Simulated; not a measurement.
## Yb: valence-band photoemission

Aim: the valence spectrum of Yb from He I to hard X-rays, and which orbitals make each feature.

Calculated with an electronic-structure code; DFT, PBE, plane-wave PAW, default files, scalar-relativistic, in the first sound run; inputs show where later runs differ.

### Step 1. Set-up

Symmetry: Fm-3m, No. 225, cubic system. Conventional cell: a = 5.486 Å, b = 5.486 Å, c = 5.486 Å, α = 90.00°, β = 90.00°, γ = 90.00°. Nearest to Yb lie 12 Yb at 3.88 Å.

### Step 2. The base run

First the ground state, then the DOS by atom and shell, which the cross sections turn into spectra. The DOS is taken on a denser mesh than the density.

input.yaml reads:

```yaml
crystal:
  lattice:
    - [0.0, 2.7431, 2.7431]
    - [2.7431, 0.0, 2.7431]
    - [2.7431, 2.7431, 0.0]
  atoms:
    - { symbol: Yb, position: [0.0, 0.0, 0.0], spin: 1.0 }
magnetization:
  spin_polarized: true
kpoints:
  mp_grid: { grid: [14, 14, 14] }
  band_path:
    path:
      - [[0.0, 0.0, 0.0], [0.5, 0.0, 0.5], [0.625, 0.25, 0.625]]
      - [[0.375, 0.375, 0.75], [0.0, 0.0, 0.0], [0.5, 0.5, 0.5], [0.5, 0.25, 0.75], [0.5, 0.0, 0.5]]
    npoints: 15
scf:
  occupations: { method: fermi_dirac, width: 0.05 }
  n_extra_bands: 8
hamiltonian:
  xc: pbe
  pseudopotentials: { kind: paw }
output:
  forces: true
  stress: true
  dos:
    projected: true
    de: 0.05
    e_range: [-36, 12]
    nscf_kmesh: { grid: [22, 22, 22] }
  fatbands: true
```

On the command line:

```bash
dft run input.yaml --threads 2 --pin off --max-ram 4096MiB --backend cpu --events-out ev --progress --plain --runs-dir out
```

Numbers of over 12 decimals in the logs are rounded to 6 here.

Output:

```text
Warning: where an SCF of this run starts from atoms to list the orders of its open shells, Yb (site 0, from 0) starts with 0.44 μB on its 4f shell and 0.44 μB on its 5d shell, in the place of the 1.00 μB that the deck gives it: its open shells can hold no more by Hund's first rule. To start from spheres of the given moment, type scf.initial_density.shell_occupations: []
Yb: projections on atomic orbitals take those of the free atom [Kr 4d10] 4f14 5s2 5p6 5d0 6s2, of charge +0.00 (hamiltonian.pseudopotentials.projection_atoms); the dataset's partial waves leave at most 1.5e-4 of an orbital's norm unspanned inside its sphere
scf.n_extra_bands = 8 over 12 filled bands (N_el = 24.0): the run solves 20 bands
Engine: dft, aarch64-unknown-linux-gnu
Pseudopotentials: kind: paw
Pseudopotential: Yb, paw, valence charge 24, recommended cutoff 420 eV (normal), Yb.paw
Functional definition: PBE
  parameter kappa = 0.804
  parameter beta = 0.066725
  exchange = pbe_x(kappa = kappa, mu = beta*pi^2/3)
  correlation = pbe_c(beta = beta)
Crystal: 1 atoms, lattice volume = 41.281 Å³
Basis set: ecut = 420 eV, 869 PW (Γ), exchange–correlation on 54×54×54 points (8 copies of the dense FFT grid, shifted against one another)
Bands: 20, of which v1, the nominal top of the filled ones, is band 12 counted from 1 (11 counted from 0)
Symmetry: 48 space group operations
Space group: Fm-3m (ITA 225), of the structure as read, at distance tolerance 3.5e-5 Å
Magnetic group: BNS 225.116 (UNI 1618), of the structure as read, at distance tolerance 3.5e-5 Å
k-points: 104 of 2744
Non-local potential: Yb, projectors of the file, l = 0: 3, l = 1: 2, l = 2: 2, l = 3: 3
PAW form: soft (Blöchl's): semilocal exchange-correlation on the pseudo side does not see the compensation charge
PAW one-centre angular grid: Yb, 590 points (default); XC on 64 Gauss nodes
Initial density: superposition of atomic densities (chi_scale 0.1, normalization cell)
Starting moments: Σ|m| = 1 μB on 1 of 1 site
Initial wavefunctions: pseudopotential atomic-orbital guess
Functional: x = pbe(κ = 0.804, μ = 0.219515), c = pbe(β = 0.066725)
iter 1 solved again at ethr=2.09e-4 eV; its pass at ethr=3.10e-3 eV (dr2=5.02e-2 eV) is discarded
SCF iter   1: F=—  HF=-13794.828745 eV  |F-HF|=—  |Δ(HF+E_count)|=         —  Δρ=2.53e-2 (↑2.53e-2 ↓2.18e-2)  dr2=5.04e-2  dr2_m=2.04e-1  M=0.341 μB ∫|m|=0.341 μB  β_m=0.30  ethr=2.09e-4  ⟨swp⟩=2.0  Hψ=28970  notcnv=0
Mixer restart at iter 1: flushing history
preconditioner: auto → Kerker (q_TF=auto, 2.492 Å⁻¹)  [metal: Δε(μ)=0.014 eV  Ē_g=12.305 eV  σ=0.050 eV  W_gap=0.07  n_scr=14 (ndim 8)  ℏωp=27.1 eV  f_vac=0.000  D(μ)=4.08/eV (n_scr^D=58)]
spin=Collinear: Kerker preconditioning applied to the charge; magnetization (m = ρ↑ − ρ↓) channel mixes plain (no charge-response kernel on spin).
SCF iter   2: F=—  HF=-13794.845043 eV  |F-HF|=—  |Δ(HF+E_count)|=   1.63e-2  Δρ=1.95e-2 (↑1.91e-2 ↓1.95e-2)  dr2=2.97e-2  dr2_m=1.36e-1  M=0.284 μB ∫|m|=0.284 μB  β_m=0.52  ethr=2.09e-4  ⟨swp⟩=1.6  Hψ=4705  notcnv=0
SCF iter   3: F=—  HF=-13794.993695 eV  |F-HF|=—  |Δ(HF+E_count)|=   1.49e-1  Δρ=9.25e-3 (↑9.25e-3 ↓4.09e-3)  dr2=1.08e-2  dr2_m=1.59e-2  M=0.082 μB ∫|m|=0.093 μB  β_m=0.49  ethr=1.24e-4  ⟨swp⟩=3.1  Hψ=11400  notcnv=0
SCF iter   4: F=—  HF=-13794.963224 eV  |F-HF|=—  |Δ(HF+E_count)|=   3.05e-2  Δρ=6.41e-3 (↑6.41e-3 ↓2.46e-3)  dr2=2.80e-2  dr2_m=1.89e-3  M=0.038 μB ∫|m|=0.072 μB  β_m=0.74  ethr=4.48e-5  ⟨swp⟩=3.2  Hψ=11800  notcnv=0  defer=433
SCF iter   5: F=—  HF=-13794.974020 eV  |F-HF|=—  |Δ(HF+E_count)|=   1.08e-2  Δρ=3.37e-3 (↑2.38e-3 ↓3.37e-3)  dr2=1.43e-2  dr2_m=1.53e-4  M=0.042 μB ∫|m|=0.059 μB  β_m=0.87  ethr=4.48e-5  ⟨swp⟩=2.5  Hψ=7270  notcnv=0  defer=433
SCF iter   6: F=—  HF=-13794.988223 eV  |F-HF|=—  |Δ(HF+E_count)|=   1.42e-2  Δρ=2.63e-3 (↑2.63e-3 ↓1.68e-3)  dr2=2.29e-3  dr2_m=1.59e-3  M=0.014 μB ∫|m|=0.026 μB  β_m=0.91  ethr=4.48e-5  ⟨swp⟩=3.1  Hψ=9749  notcnv=0  defer=433
SCF iter   7: F=—  HF=-13794.986435 eV  |F-HF|=—  |Δ(HF+E_count)|=   1.79e-3  Δρ=2.00e-3 (↑8.22e-4 ↓2.00e-3)  dr2=6.47e-4  dr2_m=7.31e-4  M=0.023 μB ∫|m|=0.028 μB  β_m=0.83  ethr=9.56e-6  ⟨swp⟩=2.4  Hψ=7613  notcnv=0  defer=433
SCF iter   8: F=—  HF=-13794.987725 eV  |F-HF|=—  |Δ(HF+E_count)|=   1.29e-3  Δρ=3.14e-4 (↑1.21e-4 ↓3.14e-4)  dr2=3.22e-5  dr2_m=1.40e-5  M=0.012 μB ∫|m|=0.016 μB  β_m=0.91  ethr=2.70e-6  ⟨swp⟩=3.0  Hψ=7581  notcnv=0  defer=431
SCF iter   9: F=—  HF=-13794.987803 eV  |F-HF|=—  |Δ(HF+E_count)|=   7.83e-5  Δρ=5.29e-5 (↑5.14e-5 ↓5.29e-5)  dr2=1.76e-6  dr2_m=5.72e-7  M=0.006 μB ∫|m|=0.008 μB  β_m=0.96  ethr=1.34e-7  ⟨swp⟩=3.2  Hψ=8635  notcnv=0  defer=432
SCF iter  10: F=—  HF=-13794.987812 eV  |F-HF|=—  |Δ(HF+E_count)|=   8.77e-6  Δρ=7.21e-5 (↑3.13e-5 ↓7.21e-5)  dr2=7.41e-7  dr2_m=9.88e-7  M=0.004 μB ∫|m|=0.005 μB  β_m=0.98  ethr=7.32e-9  ⟨swp⟩=2.8  Hψ=7664  notcnv=0  defer=429
SCF iter  11: F=—  HF=-13794.987815 eV  |F-HF|=—  |Δ(HF+E_count)|=   2.85e-6  Δρ=2.97e-5 (↑2.97e-5 ↓1.54e-5)  dr2=5.30e-7  dr2_m=7.08e-8  M=0.002 μB ∫|m|=0.002 μB  β_m=0.99  ethr=3.09e-9  ⟨swp⟩=3.1  Hψ=8266  notcnv=0  defer=427
SCF iter  12: F=—  HF=-13794.987817 eV  |F-HF|=—  |Δ(HF+E_count)|=   2.33e-6  Δρ=7.29e-6 (↑7.29e-6 ↓7.09e-6)  dr2=6.66e-8  dr2_m=5.95e-10  M=0.000 μB ∫|m|=0.000 μB  β_m=0.99  ethr=2.21e-9  ⟨swp⟩=2.9  Hψ=7830  notcnv=0  defer=426
SCF iter  13: F=—  HF=-13794.987818 eV  |F-HF|=—  |Δ(HF+E_count)|=   2.10e-7  Δρ=1.39e-6 (↑1.39e-6 ↓1.31e-6)  dr2=2.45e-9  dr2_m=9.93e-11  M=0.000 μB ∫|m|=0.000 μB  β_m=1.00  ethr=2.78e-10  ⟨swp⟩=3.3  Hψ=8460  notcnv=0  defer=426
SCF iter  14: F=-13794.987818 eV  HF=-13794.987818 eV  |F-HF|=2.14e-8  |Δ(HF+E_count)|=   6.92e-9  Δρ=3.19e-6 (↑3.08e-6 ↓3.19e-6)  dr2=1.40e-8  dr2_m=1.15e-11  M=0.000 μB ∫|m|=0.000 μB  ethr=1.02e-11  ⟨swp⟩=7.6  Hψ=20892  notcnv=0
SCF 1 converged in 14 iterations: F = -13794.987818 eV  dr2 = 1.40e-8
  greatest PAW one-centre occupation: 0.997 electrons in one spin orbital (limit 2), on the Yb atom at site 0 (counted from 0), in its partial waves of l = 0
WARN: the starting moments were not kept: the SCF closed with an absolute magnetisation of 3.4e-5 μB, where they sum to 1 μB in size (1 site). That is at most 0.1 of that sum. Measured as dr2_m measures the in/out step, that magnetisation stands 1.3e-10 eV from none, at or under the dr2_threshold of 1.0e-7 eV: it is no larger than a step whose dr2_m would equal this threshold. The system may hold no moment; this SCF  [...]
NSCF: frozen V_eff on 92 k-points
NSCF: frozen V_eff on 328 k-points
SCF converged after 14 iterations
Magnetization: 0.0000 μB (12.0000 up, 12.0000 down)
Absolute magnetization: 0.0000 μB (∫|ρ↑−ρ↓|, with the PAW one-centre terms)
Spin contamination: 0.0000 ħ² per cell (⟨S²⟩ above its minimum at these occupations)
Per-site moments (μB) at R_I (Å): [(8.33966106656076e-6, 1.600223)]
Free energy (F): -13794.987818 eV
Harris-Foulkes:  -13794.987818 eV  (|F-HF|=2.14e-8)
Internal energy: -13794.972694 eV  (E = F + TS)
E sigma→0 (E₀):  -13794.980256 eV
Entropy (-TS):   -0.015124 eV (-15.124 meV/atom)
Fermi energy:    9.062416 eV
--- Per-component energies (eV) ---
  E_band       = -39.304415
  E_kinetic    = 350.591428
  E_local      = -6576.899516  (includes V_loc(G=0)·N_el)
  E_nonlocal   = 554.935611
  E_hartree    = 2860.081365
  E_xc         = -161.410715
  E_vxc        = -200.813716  (∫ρ·V_xc dr)
  E_paw        = -7356.507342  (= ΣΔE_a)
  E_vpaw       = 112.706422  (= ΣTr[D̂ρ^β])
  E_aug_tail   = 0.000003  (compensation charges beyond the density's cutoff)
  E_ewald      = -3465.763528
  E_smearing   = -0.015124  (= −TS)
  E_closure    = 0.000000  (closes the sum)
  Σ components = -13794.987818   (vs F -13794.987818, Δ=0.00e0)
--- Forces (eV/Å), atoms counted from 1 ---
  atom   1  Yb    -0.00000000    -0.00000000    -0.00000000
  max |Σ_I F_I| component: 2.47e-32 eV/Å
--- Stress (GPa, compression-positive) ---
       -2.148768       0.000000       0.000000
        0.000000      -2.148768      -0.000000
       -0.000000       0.000000      -2.148768
  P = ⅓ Tr σ = -2.1488 GPa (-21.488 kbar)
--- Band table (eV; the first three rows and the last of 208) ---
  k-point 0 ↑: bands = [... 8 lower, 8.6808, 8.7527, 8.7527, 8.7527, 11.8053, 11.8053, 11.8053, 13.6566, ... 4 higher]
  k-point 1 ↑: bands = [... 8 lower, 8.6830, 8.7477, 8.7477, 8.7528, 11.6565, 11.8582, 11.8582, 13.5919, ... 4 higher]
  k-point 2 ↑: bands = [... 8 lower, 8.6892, 8.7347, 8.7347, 8.7532, 11.2790, 11.9778, 11.9778, 13.4733, ... 4 higher]
  k-point 103 ↓: bands = [... 8 lower, 8.6908, 8.7032, 8.7233, 9.0649, 9.6689, 9.8847, 11.6024, 15.2369, ... 4 higher]
```

Run time: 17 s. Hardware: 2 threads of Arm Neoverse V2, shared host; peak memory 0.46 GiB; 33 s of CPU time.

In the SCF lines HF is the Harris–Foulkes energy and dr2 the Hartree energy of the density residual, in eV; the loop may stop once dr2 is under the threshold and the program's other checks hold. Hψ counts applications of the Hamiltonian.

This step gave:

```
free energy                                    : -13794.9878 eV
energy at zero smearing                        : -13794.9803 eV
smearing term TS                               : 0.01512 eV
Fermi energy                                   : 9.062 eV
symmetry operations                            : 48
pressure                                       : -2.149 GPa
zero of energy                                 : Fermi level
share of occupied states in no projected shell : 0.0018 of the occupied states in the window
DOS at the Fermi level                         : 0.8685 states/eV/cell
```

The electronic bands at the labelled points (eV, zero at the Fermi level; # counts the bands kept):

| point | up #6 | up #7 | up #8 | up #9 | down #6 | down #7 | down #8 | down #9 |
| --- | --- | --- | --- | --- | --- | --- | --- | --- |
| Γ | -0.31 | -0.31 | -0.31 | 2.75 | -0.31 | -0.31 | -0.31 | 2.75 |
| 0.47 of the way | -0.34 | -0.34 | -0.34 | 1.42 | -0.34 | -0.34 | -0.34 | 1.42 |
| X | -0.34 | -0.33 | -0.33 | 0.29 | -0.34 | -0.33 | -0.33 | 0.29 |
| 0.53 of the way | -0.34 | -0.33 | -0.31 | 0.33 | -0.34 | -0.33 | -0.31 | 0.33 |
| U | -0.33 | -0.32 | -0.12 | 0.14 | -0.33 | -0.32 | -0.12 | 0.14 |
| jump to K | -0.33 | -0.32 | -0.12 | 0.14 | -0.33 | -0.32 | -0.12 | 0.14 |
| 0.47 of the way | -0.35 | -0.34 | -0.32 | 1.23 | -0.35 | -0.34 | -0.32 | 1.23 |
| Γ | -0.31 | -0.31 | -0.31 | 2.75 | -0.31 | -0.31 | -0.31 | 2.75 |
| 0.53 of the way | -0.34 | -0.34 | -0.31 | 1.37 | -0.34 | -0.34 | -0.31 | 1.37 |
| L | -0.32 | -0.32 | -0.30 | 0.12 | -0.32 | -0.32 | -0.30 | 0.12 |
| 0.47 of the way | -0.34 | -0.32 | -0.29 | 0.03 | -0.34 | -0.32 | -0.29 | 0.03 |
| W | -0.36 | -0.34 | 0.07 | 0.71 | -0.36 | -0.34 | 0.07 | 0.71 |
| 0.47 of the way | -0.34 | -0.34 | -0.27 | 0.42 | -0.34 | -0.34 | -0.27 | 0.42 |
| X | -0.34 | -0.33 | -0.33 | 0.29 | -0.34 | -0.33 | -0.33 | 0.29 |

Of the projections kept (Yb s, Yb d, Yb f, not projected), the largest for each band there; the rest of the weight can lie on other orbitals:

| point | up #6 | up #7 | up #8 | up #9 | down #6 | down #7 | down #8 | down #9 |
| --- | --- | --- | --- | --- | --- | --- | --- | --- |
| Γ | Yb f 1.00 | Yb f 1.00 | Yb f 1.00 | Yb d 1.00 | Yb f 1.00 | Yb f 1.00 | Yb f 1.00 | Yb d 1.00 |
| X | Yb f 1.00 | Yb f 1.00 | Yb f 1.00 | Yb d 1.00 | Yb f 1.00 | Yb f 1.00 | Yb f 1.00 | Yb d 1.00 |
| U | Yb f 1.00 | Yb f 1.00 | Yb d 0.66 | Yb d 0.86 | Yb f 1.00 | Yb f 1.00 | Yb d 0.66 | Yb d 0.86 |
| K | Yb f 1.00 | Yb f 1.00 | Yb d 0.66 | Yb d 0.86 | Yb f 1.00 | Yb f 1.00 | Yb d 0.66 | Yb d 0.86 |
| Γ | Yb f 1.00 | Yb f 1.00 | Yb f 1.00 | Yb d 1.00 | Yb f 1.00 | Yb f 1.00 | Yb f 1.00 | Yb d 1.00 |
| L | Yb f 1.00 | Yb f 1.00 | Yb f 1.00 | not projected 0.87 | Yb f 1.00 | Yb f 1.00 | Yb f 1.00 | not projected 0.87 |

The DOS has structure finer than the step of the table below, so its rows give means over 1 eV, whole bins alone (the curve runs from -25.7 to 6.12 eV). Peaks (eV: height): total -24.1: 38.2, -0.4: 111; Yb 4f -0.4: 109; Yb 5d 0.4: 1.99, 2.9: 2.12, 3.3: 2.16, 6.0: 2.38; Yb 6s -1.7: 0.210, 1.3: 0.144, 4.9: 0.486, 6.0: 0.857; Yb 6p* 0.1: 0.315, 1.2: 0.320, 5.0: 0.548, 6.0: 0.413.

* holds the states left over by the projection beside any projected weight of its own. The DOS by E, zero at the Fermi level; means over each step; values in states/eV/cell:

| E (eV) | total | Yb 4f | Yb 5d | Yb 6s | Yb 6p* | Yb 5p |
| --- | --- | --- | --- | --- | --- | --- |
| -25 | 0 | 0 | 0 | 0 | 0 | 0 |
| -24 | 6.00 | 3.3e-4 | 0.0522 | 0.00918 | 0 | 5.94 |
| -23 | 0 | 0 | 0 | 0 | 0 | 0 |
| -22 | 0 | 0 | 0 | 0 | 0 | 0 |
| -21 | 0 | 0 | 0 | 0 | 0 | 0 |
| -20 | 0 | 0 | 0 | 0 | 0 | 0 |
| -19 | 0 | 0 | 0 | 0 | 0 | 0 |
| -18 | 0 | 0 | 0 | 0 | 0 | 0 |
| -17 | 0 | 0 | 0 | 0 | 0 | 0 |
| -16 | 0 | 0 | 0 | 0 | 0 | 0 |
| -15 | 0 | 0 | 0 | 0 | 0 | 0 |
| -14 | 0 | 0 | 0 | 0 | 0 | 0 |
| -13 | 0 | 0 | 0 | 0 | 0 | 0 |
| -12 | 0 | 0 | 0 | 0 | 0 | 0 |
| -11 | 0 | 0 | 0 | 0 | 0 | 0 |
| -10 | 0 | 0 | 0 | 0 | 0 | 0 |
| -9 | 0 | 0 | 0 | 0 | 0 | 0 |
| -8 | 0 | 0 | 0 | 0 | 0 | 0 |
| -7 | 0 | 0 | 0 | 0 | 0 | 0 |
| -6 | 0 | 0 | 0 | 0 | 0 | 0 |
| -5 | 0.0261 | 0 | 7.7e-4 | 0.0253 | 1.0e-4 | 0 |
| -4 | 0.182 | 0 | 0.0356 | 0.144 | 0.00228 | 0 |
| -3 | 0.320 | 3.0e-4 | 0.126 | 0.187 | 0.00737 | 0 |
| -2 | 0.545 | 0.00345 | 0.323 | 0.201 | 0.0171 | 0 |
| -1 | 1.02 | 0.333 | 0.534 | 0.135 | 0.0198 | 0 |
| 0 | 14.8 | 13.6 | 1.06 | 0.0440 | 0.106 | 0 |
| 1 | 1.76 | 0.0472 | 1.50 | 0.0754 | 0.137 | 0 |
| 2 | 0.996 | 0.00995 | 0.914 | 0.0502 | 0.0223 | 0 |
| 3 | 1.74 | 0.00504 | 1.62 | 0.0735 | 0.0395 | 0 |
| 4 | 1.10 | 0.00253 | 0.924 | 0.0892 | 0.0839 | 0 |
| 5 | 1.76 | 0.00193 | 1.20 | 0.301 | 0.258 | 0 |

Simulated valence spectra by photon energy, shown to 13 eV, since a deeper line would dwarf them at some energies; the 100 % can be that line's tail at the edge; this run's widths, added to any smearing of the DOS itself: Gaussian 0.2 eV, Lorentzian 0.2 eV. Table of intensity by binding energy, zero at the Fermi level; values in % of the maximum within 13 eV:

| binding energy (eV) | 21.2 eV | 40.8 eV | 1486.7 eV | 5414.7 eV |
| --- | --- | --- | --- | --- |
| -1.0 | 1.06 | 0.880 | 0.827 | 0.848 |
| -0.5 | 2.67 | 2.22 | 2.10 | 2.14 |
| 0.0 | 19.7 | 15.2 | 14.2 | 14.5 |
| 0.5 | 72.1 | 68.0 | 67.1 | 67.4 |
| 1.0 | 19.1 | 7.09 | 4.39 | 5.33 |
| 1.5 | 14.0 | 3.73 | 1.41 | 2.34 |
| 2.0 | 9.34 | 2.30 | 0.708 | 1.48 |
| 2.5 | 5.97 | 1.45 | 0.427 | 1.05 |
| 3.0 | 3.91 | 0.963 | 0.286 | 0.797 |
| 3.5 | 2.41 | 0.622 | 0.203 | 0.617 |
| 4.0 | 1.26 | 0.366 | 0.147 | 0.466 |
| 4.5 | 0.474 | 0.190 | 0.107 | 0.308 |
| 5.0 | 0.201 | 0.115 | 0.0756 | 0.124 |
| 5.5 | 0.140 | 0.0926 | 0.0602 | 0.0839 |
| 6.0 | 0.108 | 0.0794 | 0.0499 | 0.0691 |
| 6.5 | 0.0866 | 0.0703 | 0.0422 | 0.0597 |
| 7.0 | 0.0715 | 0.0638 | 0.0362 | 0.0530 |
| 7.5 | 0.0603 | 0.0592 | 0.0315 | 0.0481 |
| 8.0 | 0.0516 | 0.0559 | 0.0277 | 0.0445 |
| 8.5 | 0.0447 | 0.0537 | 0.0246 | 0.0419 |
| 9.0 | 0.0391 | 0.0523 | 0.0220 | 0.0400 |
| 9.5 | 0.0345 | 0.0516 | 0.0199 | 0.0387 |
| 10.0 | 0.0307 | 0.0515 | 0.0181 | 0.0380 |
| 10.5 | 0.0275 | 0.0521 | 0.0167 | 0.0377 |
| 11.0 | 0.0248 | 0.0531 | 0.0154 | 0.0378 |
| 11.5 | - | 0.0548 | 0.0144 | 0.0384 |
| 12.0 | - | 0.0570 | 0.0135 | 0.0393 |
| 12.5 | - | 0.0598 | 0.0127 | 0.0407 |

Maxima picked by a test of local sharpness, so broad peaks and shoulders can be missing; peaks within 0.45 eV of a curve's cut are left out. Valence peaks, by row:

| photon energy (eV) | binding energy (eV) | height (% of the maximum within 13 eV) | main shell | its share (%) |
| --- | --- | --- | --- | --- |
| 21.2 | 0.35 | 100 | Yb 4f | 82.89 |
| 40.8 | 24.1 | 412.5 | Yb 5p | 99.86 |
| 40.8 | 0.35 | 100 | Yb 4f | 96.7 |
| 1487 | 24.1 | 19.77 | Yb 5p | 99.8 |
| 1487 | 0.35 | 100 | Yb 4f | 99.81 |
| 5415 | 24.1 | 253.9 | Yb 5p | 99.92 |
| 5415 | 0.35 | 100 | Yb 4f | 98.89 |

Recipe: projected DOS times atomic cross section and asymmetry factor (linear light, 0° from the polarisation), occupied states only, Fermi edge at 300 K, a Lorentzian width of 0.2 eV growing by 0 eV per eV of binding energy, and a resolution of 0.2 eV. Curves are cut 10 eV under the photon energy, above any shell that the free atom's threshold puts out of reach, or at the lower edge of the window: 11.2 eV at 21.2 eV, 25.7 eV at 40.8 eV, 25.7 eV at 1486.7 eV and 25.7 eV at 5414.7 eV. A star in tables and legends marks shells that hold the states left over by the projection (0.2 % of the filled ones), a stand-in for orbitals that the files don't project on. Matrix elements of the solid and inelastic losses aren't modelled, nor non-dipole terms, which matter above 3 keV.

Share of each shell in the spectrum's area (%), by photon energy:

| shell | 21.2 eV | 40.8 eV | 1486.7 eV | 5414.7 eV |
| --- | --- | --- | --- | --- |
| Yb 5p | 0.0 | 78.9 | 16.7 | 70.9 |
| Yb 5d | 49.5 | 3.0 | 0.8 | 1.3 |
| Yb 4f | 50.2 | 18.0 | 82.3 | 26.9 |

The starting moments died away, so the state found is non-magnetic. At the Fermi level the DOS is 0.87 states/eV a cell, and on the broadened curves Yb 5d holds 75 % of the total there.

(Part 1 of 4 ends here.)

[Logs are printed without paths, hosts, clocks, repeated set-up lines and the standing remarks that a program may print on its own settings, such as how far it seeks lower states.]

[Hosts, paths, dates, database ids (printed as entryN), source tags and the programs' standing remarks are cut or masked in the printed files.]

[Maps of the electrostatic potential energy from the program leave out the sawtooth potential of an applied field or a dipole correction, so their vacuum need not be flat; work functions include it.]

[Peak lists hold at most the 14 tallest peaks of each spectrum; further lines can be left out.]
